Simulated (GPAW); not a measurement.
TiO2 (Rutile), treated twice.

```cif
data_structure
_symmetry_space_group_name_H-M 'P 1'
_symmetry_Int_Tables_number 1
_cell_length_a 4.5922
_cell_length_b 4.5922
_cell_length_c 2.9574
_cell_angle_alpha 90.000
_cell_angle_beta 90.000
_cell_angle_gamma 90.000
_cell_volume 62.37
loop_
_atom_site_label
_atom_site_type_symbol
_atom_site_fract_x
_atom_site_fract_y
_atom_site_fract_z
_atom_site_occupancy
Ti1 Ti 0.00000 0.00000 0.00000 1
Ti2 Ti 0.50000 0.50000 0.50000 1
O3 O 0.30496 0.30496 0.00000 1
O4 O 0.19504 0.80496 0.50000 1
O5 O 0.69504 0.69504 0.00000 1
O6 O 0.80496 0.19504 0.50000 1
```

The cell and positions come from the Crystallography Open Database and are kept as given unless a step says otherwise.

The first (GPAW, G0W0 on LDA, PAW, 2×2×4 mesh, 74 bands, screening to 65 eV, Godby-Needs plasmon pole) moved the gap on the mesh from 1.82 eV to 3.74 eV.

What gap does the second give (GPAW, G0W0 on LDA, PAW, 2×2×4 mesh, 74 bands, screening to 65 eV, full frequency, Hilbert transform)?

3.63 eV, that is −0.11 eV from the first. The treatment of frequency matters here.

These stock PAW sets were not made for GW.

In the G0W0 run levels were corrected at 1 k point alone, so a gap called «on the mesh» is the least over those, and an edge elsewhere would be missed.

Wall times in the study that this comes from, which may hold more runs than are used here (GPAW, LDA, TiO2, 6 atoms, k-mesh 2×2×4, cutoff 600 eV), all on 4 MPI ranks of Arm Neoverse V2, shared host:

| run | bands | screening cutoff | frequencies | wall time |
| --- | --- | --- | --- | --- |
| states at fixed density | 84 | – | – | 13 s |
| G0W0 | 74 | 65 eV | plasmon pole | 12 s |
| G0W0 | 74 | 65 eV | full frequency | 19 s |

Each time is that of one step. Some steps read the files of earlier runs, which need not all be listed here.

[Paths, hosts, dates, memory and timing lines, banners, echoed tables and standing remarks are left out of the program output.]

[Logs are printed without paths, hosts, clocks, repeated set-up lines and the standing remarks that a program may print on its own settings, such as how far it seeks lower states.]

[Runs of the session that timed out or met a known fault of the program may be left out.]

[Hosts, paths, dates, database ids (printed as entryN), source tags and the programs' standing remarks are cut or masked in the printed files.]
